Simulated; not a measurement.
## I_F (0) in a 54-atom cell of LiF (Fm-3m)

Wanted: the geometry of I_F at charge 0 in LiF (Fm-3m), and the states that it brings. We take a cell of 54 host atoms with 1 F taken out and 1 I put in.

Main program and level: unnamed code; plane-wave PAW DFT, PBEsol and HSE06; relaxation and single points of a defect supercell.

### 1. The starting structure

The cell holds 54 atoms: 27 Li, 26 F and 1 I. Cell: a = 8.499 Å, b = 8.499 Å, c = 8.499 Å, α = 60.0°, β = 60.0°, γ = 60.0°. It derives from LiF (space group Fm-3m). Nearest the centre at fractional (0.500, 0.500, 0.500): I28 at 0.00 Å, Li29 at 2.00 Å, Li35 at 2.00 Å, Li51 at 2.00 Å, Li47 at 2.00 Å, Li45 at 2.00 Å, Li33 at 2.00 Å, F12 at 2.83 Å.

Structure file:

```xyz
54
Lattice="0.0000 6.0099 6.0099 6.0099 0.0000 6.0099 6.0099 6.0099 0.0000" Properties=species:S:1:pos:R:3 pbc="T T T"
Li    0.0000    0.0000    0.0000
F     2.0033    2.0033    2.0033
Li    2.0033    2.0033    0.0000
F     4.0066    4.0066    2.0033
Li    4.0066    4.0066    0.0000
F     6.0099    6.0099    2.0033
Li    2.0033    0.0000    2.0033
F     4.0066    2.0033    4.0066
Li    4.0066    2.0033    2.0033
F     6.0099    4.0066    4.0066
Li    6.0099    4.0066    2.0033
F     8.0132    6.0099    4.0066
Li    4.0066    0.0000    4.0066
F     6.0099    2.0033    6.0099
Li    6.0099    2.0033    4.0066
F     8.0132    4.0066    6.0099
Li    8.0132    4.0066    4.0066
F    10.0165    6.0099    6.0099
Li    0.0000    2.0033    2.0033
F     2.0033    4.0066    4.0066
Li    2.0033    4.0066    2.0033
F     4.0066    6.0099    4.0066
Li    4.0066    6.0099    2.0033
F     6.0099    8.0132    4.0066
Li    2.0033    2.0033    4.0066
F     4.0066    4.0066    6.0099
Li    4.0066    4.0066    4.0066
I     6.0099    6.0099    6.0099
Li    6.0099    6.0099    4.0066
F     8.0132    8.0132    6.0099
Li    4.0066    2.0033    6.0099
F     6.0099    4.0066    8.0132
Li    6.0099    4.0066    6.0099
F     8.0132    6.0099    8.0132
Li    8.0132    6.0099    6.0099
F    10.0165    8.0132    8.0132
Li    0.0000    4.0066    4.0066
F     2.0033    6.0099    6.0099
Li    2.0033    6.0099    4.0066
F     4.0066    8.0132    6.0099
Li    4.0066    8.0132    4.0066
F     6.0099   10.0165    6.0099
Li    2.0033    4.0066    6.0099
F     4.0066    6.0099    8.0132
Li    4.0066    6.0099    6.0099
F     6.0099    8.0132    8.0132
Li    6.0099    8.0132    6.0099
F     8.0132   10.0165    8.0132
Li    4.0066    4.0066    8.0132
F     6.0099    6.0099   10.0165
Li    6.0099    6.0099    8.0132
F     8.0132    8.0132   10.0165
Li    8.0132    8.0132    8.0132
F    10.0165   10.0165   10.0165
```

Screening for the image-charge correction: ε∞ = 2.09, ε0 = 9.46, from a response run on this crystal (DFPT, PBEsol) at that run's own cell.

The cell's shortest repeat is 8.5 Å.

### 2. Relaxation, PBEsol

Each atom starts 0.05 Å or so off its site in a random direction: a symmetric start keeps its symmetry, and would miss off-centre moves and Jahn–Teller distortions. Forces are taken at one point at (¼, ¼, ¼).

Input file q0.relax/input.yaml:

```yaml
crystal:
  lattice:
    - [0.0, 2.00329385, 2.00329385]
    - [2.00329385, 0.0, 2.00329385]
    - [2.00329385, 2.00329385, 0.0]
  atoms:
    - { symbol: Li, position: [0.0, 0.0, 0.0] }
    - { symbol: F, position: [0.5, 0.5, 0.5] }
  supercell: [3, 3, 3]
  defects: [{ substitution: { at: 27, symbol: I } }]
basis:
  ecutwfc: 420
  xc_grid: 2
hamiltonian:
  xc: pbesol
  pseudopotentials: { kind: paw, paw: { folder: soft_1 }, xc_functional: pbe }
kpoints:
  mp_grid: { grid: [1, 1, 1], shift: [0.25, 0.25, 0.25] }
scf:
  occupations: { method: fixed }
  max_iter: 100
output:
  forces: true
  charged_corrections:
    epsilon: 2.09
    static_epsilon: 9.46
    defect_position: [0.5, 0.5, 0.5]
relax:
  f_tol: 0.02
  max_steps: 60
  random_displacement: { amplitude: 0.05, seed: 5048 }
checkpoint:
  write: "../q0.relax.run"
  compress: false
  write_wavefunctions: true
  write_every: 100000
```

Started as:

```console
> dft run input.yaml --threads 8 --pin off --max-ram 18841MiB --backend cpu --events-out ev --progress --plain --runs-dir out
```

Numbers of over 12 decimals in the logs are rounded to 6 here.

What it wrote:

```text
[... repeated set-up lines and file paths are left out, and long positions are rounded to six places ...]
Engine: dft, aarch64-unknown-linux-gnu
Pseudopotentials: kind: paw
Pseudopotential: Li, paw, valence charge 3, recommended cutoff 420 eV (normal), soft_1/Li.paw
Pseudopotential: F, paw, valence charge 7, recommended cutoff 420 eV (normal), soft_1/F.paw
Pseudopotential: I, paw, valence charge 17, recommended cutoff 420 eV (normal), soft_1/I.paw
Functional definition: PBEsol
  exchange = pbesol_x
  correlation = pbesol_c
Crystal: 54 atoms, lattice volume = 434.138 Å³
Basis set: ecut = 420 eV, 8441 PW (Γ), exchange–correlation on 120×120×120 points (8 copies of the dense FFT grid, shifted against one another)
Bands: 194, of which v1, the nominal top of the filled ones, is band 140 counted from 1 (139 counted from 0)
Symmetry: 1 space group operations
k-points: 1
Non-local potential: Li, projectors of the file, l = 0: 3, l = 1: 2, l = 2: 1
Non-local potential: F, projectors of the file, l = 0: 2, l = 1: 2, l = 2: 1
Non-local potential: I, projectors of the file, l = 0: 2, l = 1: 2, l = 2: 2, l = 3: 1
PAW form: soft (Blöchl's): semilocal exchange-correlation on the pseudo side does not see the compensation charge
PAW frozen core: F, regenerated for the run's functional, and the local potential with it (the file was generated under x = pbe(κ = 0.804, μ = 0.219515), c = pbe(β = 0.066725))
PAW frozen core: I, regenerated for the run's functional, and the local potential with it (the file was generated under x = pbe(κ = 0.804, μ = 0.219515), c = pbe(β = 0.066725))
PAW one-centre angular grid: Li, 110 points (default); XC on 64 Gauss nodes
PAW one-centre angular grid: F, 110 points (default); XC on 64 Gauss nodes
PAW one-centre angular grid: I, 590 points (default); XC on 64 Gauss nodes
Initial density: superposition of atomic densities (chi_scale 0.1, normalization cell, long waves kept (reshape's long-wave potential 0.29 eV rms))
Initial wavefunctions: pseudopotential atomic-orbital guess
Functional: x = pbesol(κ = 0.804, μ = 0.123457), c = pbesol(β = 0.046)
SCF iter   1: F=—  HF=-33807.567574 eV  |F-HF|=—  |Δ(HF+E_count)|=         —  Δρ=8.43e-2  dr2=4.00e1  ethr=3.10e-3  ⟨swp⟩=7.0  Hψ=674  notcnv=0  defer=51
preconditioner: auto → Resta (q_TF=auto, 2.536 Å⁻¹)  ε∞=3.0  [insulator: Δε(μ)=5.486 eV  Ē_g=18.719 eV  n_scr=112 (ndim 8)  ℏωp=26.2 eV  f_vac=0.000  ε∞_Penn≈3.0]
SCF iter   2: F=—  HF=-33798.684923 eV  |F-HF|=—  |Δ(HF+E_count)|=    8.88e0  Δρ=4.06e-2  dr2=8.56e0  ethr=3.10e-3  ⟨swp⟩=4.0  Hψ=352  notcnv=0  defer=51
SCF iter   3: F=—  HF=-33796.941303 eV  |F-HF|=—  |Δ(HF+E_count)|=    1.74e0  Δρ=1.73e-2  dr2=1.53e0  ethr=3.06e-3  ⟨swp⟩=4.0  Hψ=236  notcnv=0  defer=50
SCF iter   4: F=—  HF=-33796.518605 eV  |F-HF|=—  |Δ(HF+E_count)|=   4.23e-1  Δρ=3.81e-3  dr2=6.42e-2  ethr=5.45e-4  ⟨swp⟩=3.0  Hψ=299  notcnv=0  defer=50
SCF iter   5: F=—  HF=-33796.528688 eV  |F-HF|=—  |Δ(HF+E_count)|=   1.01e-2  Δρ=1.59e-3  dr2=7.55e-3  ethr=2.29e-5  ⟨swp⟩=3.0  Hψ=287  notcnv=0  defer=52
SCF iter   6: F=—  HF=-33796.529364 eV  |F-HF|=—  |Δ(HF+E_count)|=   6.77e-4  Δρ=9.23e-4  dr2=2.18e-3  ethr=2.70e-6  ⟨swp⟩=2.0  Hψ=258  notcnv=0  defer=52
SCF iter   7: F=—  HF=-33796.528762 eV  |F-HF|=—  |Δ(HF+E_count)|=   6.03e-4  Δρ=1.28e-4  dr2=7.31e-5  ethr=7.78e-7  ⟨swp⟩=2.0  Hψ=253  notcnv=0  defer=52
SCF iter   8: F=-33796.528802 eV  HF=-33796.528804 eV  |F-HF|=1.09e-6  |Δ(HF+E_count)|=   4.20e-5  Δρ=3.17e-5  dr2=3.51e-6  ethr=3.57e-9  ⟨swp⟩=4.0  Hψ=560  notcnv=0
SCF 1 converged in 8 iterations: F = -33796.528802 eV  dr2 = 3.51e-6
  greatest PAW one-centre occupation: 1.000 electrons in one spin orbital (limit 2), on the Li atom at site 50 (counted from 0), in its partial waves of l = 0
relax step   1: F+E_penalty+E_count = -33796.52880246 eV  Δ(F+E_penalty+E_count) = +0.000e0 eV  max|allowed force component| = 7.110e0 eV/Å  Δτ_max = 0.0000 Å  (8 SCF iters, dr2 threshold 1.00e-5 eV, accepted)
[... the SCF cycles and remarks between the steps are left out from here to the last step ...]
relax step   2: F+E_penalty+E_count = -33801.13908276 eV  Δ(F+E_penalty+E_count) = -4.610e0 eV  max|allowed force component| = 2.971e0 eV/Å  Δτ_max = 0.1952 Å  (6 SCF iters, dr2 threshold 1.00e-4 eV, accepted)
relax step   3: F+E_penalty+E_count = -33802.79033442 eV  Δ(F+E_penalty+E_count) = -1.651e0 eV  max|allowed force component| = 1.556e-1 eV/Å  Δτ_max = 0.2000 Å  (7 SCF iters, dr2 threshold 1.00e-4 eV, accepted)
relax step   4: F+E_penalty+E_count = -33802.83091770 eV  Δ(F+E_penalty+E_count) = -4.058e-2 eV  max|allowed force component| = 1.839e-2 eV/Å  Δτ_max = 0.1225 Å  (6 SCF iters, dr2 threshold 1.51e-6 eV, accepted)
iter 1 solved again at ethr=2.09e-10 eV; its pass at ethr=3.10e-3 eV (dr2=5.84e-7 eV) is discarded
SCF iter   1: F=—  HF=-33802.831204 eV  |F-HF|=—  |Δ(HF+E_count)|=         —  Δρ=1.51e-5  dr2=5.88e-7  ethr=2.09e-10  ⟨swp⟩=1.0  Hψ=457  notcnv=0  defer=52
SCF iter   2: F=—  HF=-33802.830918 eV  |F-HF|=—  |Δ(HF+E_count)|=   2.86e-4  Δρ=5.37e-6  dr2=9.30e-8  ethr=3.57e-11  ⟨swp⟩=2.0  Hψ=626  notcnv=0
SCF iter   3: F=-33802.830918 eV  HF=-33802.830918 eV  |F-HF|=3.74e-8  |Δ(HF+E_count)|=   6.69e-8  Δρ=3.02e-6  dr2=3.44e-8  ethr=3.32e-11  ⟨swp⟩=2.0  Hψ=483  notcnv=0
SCF 5 converged in 3 iterations: F = -33802.830918 eV  dr2 = 3.44e-8
relax step   5: F+E_penalty+E_count = -33802.83091792 eV  Δ(F+E_penalty+E_count) = -2.146e-7 eV  max|allowed force component| = 1.845e-2 eV/Å  Δτ_max = 0.0000 Å  (3 SCF iters, accepted)
NSCF: frozen V_eff on 1 k-points
the band table was solved once a step of the walk had ended and its energy, with any forces and stress, was formed, with the checks that follow a solve (939 applications of the Hamiltonian). They found nothing against the state; [...]
SCF converged after 3 iterations
Free energy (F): -33802.830918 eV
Harris-Foulkes:  -33802.830918 eV  (|F-HF|=3.74e-8)
Internal energy: -33802.830918 eV  (E = F + TS)
E sigma→0 (E₀):  -33802.830918 eV
Fermi energy:    4.531903 eV
--- Per-component energies (eV) ---
  E_band       = -3281.970232
  E_kinetic    = 5813.123854
  E_local      = -18383.743244  (includes V_loc(G=0)·N_el)
  E_nonlocal   = 1882.019997
  E_hartree    = 6553.404420
  E_xc         = -2356.920599
  E_vxc        = -3017.870308  (∫ρ·V_xc dr)
  E_paw        = -10478.440345  (= ΣΔE_a)
  E_vpaw       = -2682.331031  (= ΣTr[D̂ρ^β])
  E_aug_tail   = 0.023080  (compensation charges beyond the density's cutoff)
  E_ewald      = -16833.813725
  E_core_change = 1.515645  (= ΣΔE_core)
  E_smearing   = -0.000000  (= −TS)
  E_closure    = -0.000000  (closes the sum)
  Σ components = -33802.830918   (vs F -33802.830918, Δ=0.00e0)
--- Forces (eV/Å), atoms counted from 1 ---
  atom   1  Li    -0.00011495     0.00022088     0.00013882
  atom   2  F     -0.00092591     0.00206451    -0.00068322
  [... 7 atoms left out ...]
  atom  10  F     -0.00149387    -0.01303888    -0.01287507
  [... 13 atoms left out ...]
  atom  24  F     -0.00074156     0.00313377    -0.01577534
  [... 3 atoms left out ...]
  atom  28  I      0.00007597    -0.00317268    -0.00283348
  atom  29  Li     0.00527874     0.00213098     0.01362958
  [... 2 atoms left out ...]
  atom  32  F      0.00064910    -0.00366537     0.01387885
  atom  33  Li     0.00048858     0.01206713     0.00783984
  [... 1 atom left out ...]
  atom  35  Li    -0.01845343    -0.00619213    -0.00295886
  [... 9 atoms left out ...]
  atom  45  Li     0.01592003     0.00135227     0.00836170
  [... 1 atom left out ...]
  atom  47  Li     0.00096906    -0.00970062     0.00307230
  [... 3 atoms left out ...]
  atom  51  Li    -0.00593971     0.00040219    -0.01494426
  [... 3 atoms left out ...]
  max |Σ_I F_I| component: 9.91e-6 eV/Å
--- Band table (eV) ---
  k-point 0: bands = ["-38.5247", "-38.5236", "-38.5171", "-38.5088", [... 186 left out ...] "19.1903", "19.2486", "19.2672", "19.4209"]
--- Relaxed structure (5 steps of the walk, 5 accepted, 0 SCFs on fresh bases) ---
  F+E_penalty+E_count = -33802.83091792 eV   max|allowed force component| = 1.845e-2 eV/Å
  atoms:
    - { symbol: Li, position: [-0.000127, 0.000752, -0.000656] }
    - { symbol: F, position: [0.166441, 0.165732, 0.165706] }
    [... 7 atoms left out ...]
    - { symbol: F, position: [0.153374, 0.501997, 0.495948] }
    [... 13 atoms left out ...]
    - { symbol: F, position: [0.497712, 0.154031, 0.845595] }
    [... 3 atoms left out ...]
    - { symbol: I, position: [0.499622, 0.501965, 0.498323] }
    - { symbol: Li, position: [0.319480, 0.290976, 0.694646] }
    [... 2 atoms left out ...]
    - { symbol: F, position: [0.503135, 0.848408, 0.152133] }
    - { symbol: Li, position: [0.302032, 0.678471, 0.305916] }
    [... 1 atom left out ...]
    - { symbol: Li, position: [0.290412, 0.693732, 0.697109] }
    [... 9 atoms left out ...]
    - { symbol: Li, position: [0.708161, 0.303552, 0.306014] }
    [... 1 atom left out ...]
    - { symbol: Li, position: [0.694171, 0.317837, 0.694895] }
    [... 3 atoms left out ...]
    - { symbol: Li, position: [0.679355, 0.712296, 0.304222] }
    [... 3 atoms left out ...]
```

Run time: 13 s. Hardware: 8 threads of Arm Neoverse V1, shared host; peak memory 0.88 GiB.

Relaxation path:

| step | energy less that of the first step (eV) | largest force component (eV/Å) |
| --- | --- | --- |
| 1 | 0.0000 | 7.1104 |
| 2 | -4.6103 | 2.9706 |
| 3 | -6.2615 | 0.1556 |
| 4 | -6.3021 | 0.0184 |
| 5 | -6.3021 | 0.0185 |

The atoms that moved most (Å, from the sites as typed, ahead of the random displacement, the mean shift of all atoms taken out):

```
atom      dx      dy      dz  length
Li33  -0.094  -0.348  -0.117   0.379
Li51   0.099  -0.094   0.351   0.376
Li35   0.345  -0.070  -0.095   0.365
Li45  -0.344   0.090   0.071   0.362
Li29  -0.087   0.090  -0.338   0.360
Li47   0.076   0.340   0.072   0.355
 F32   0.003  -0.064   0.110   0.127
 F34   0.068  -0.010   0.104   0.124
```

The largest force component ends at 0.0185 eV/Å, within the tolerance of 0.02 eV/Å. The energy fell by 6.30 eV, counted from the randomly displaced start.

Neighbours of I28 at the end:

```
atom  distance (Å)
Li51         2.348
Li33         2.349
Li35         2.350
Li45         2.351
Li47         2.353
Li29         2.354
 F16         2.944
 F32         2.944
 F44         2.944
 F46         2.946
 F34         2.947
 F26         2.947
 F30         2.950
 F22         2.952
 F10         2.953
 F12         2.953
```

(Continued in part 2 of 2.)

[Logs are printed without paths, hosts, clocks, repeated set-up lines and the standing remarks that a program may print on its own settings, such as how far it seeks lower states.]

[Hosts, paths, dates, database ids (printed as entryN), source tags and the programs' standing remarks are cut or masked in the printed files.]

[A defect's name tells the site on which it was built; relaxed atoms can leave that site.]

[For some hosts the program warned that the k-mesh of the response run may be too coarse for force constants and the static dielectric constant; such warnings are not shown here.]
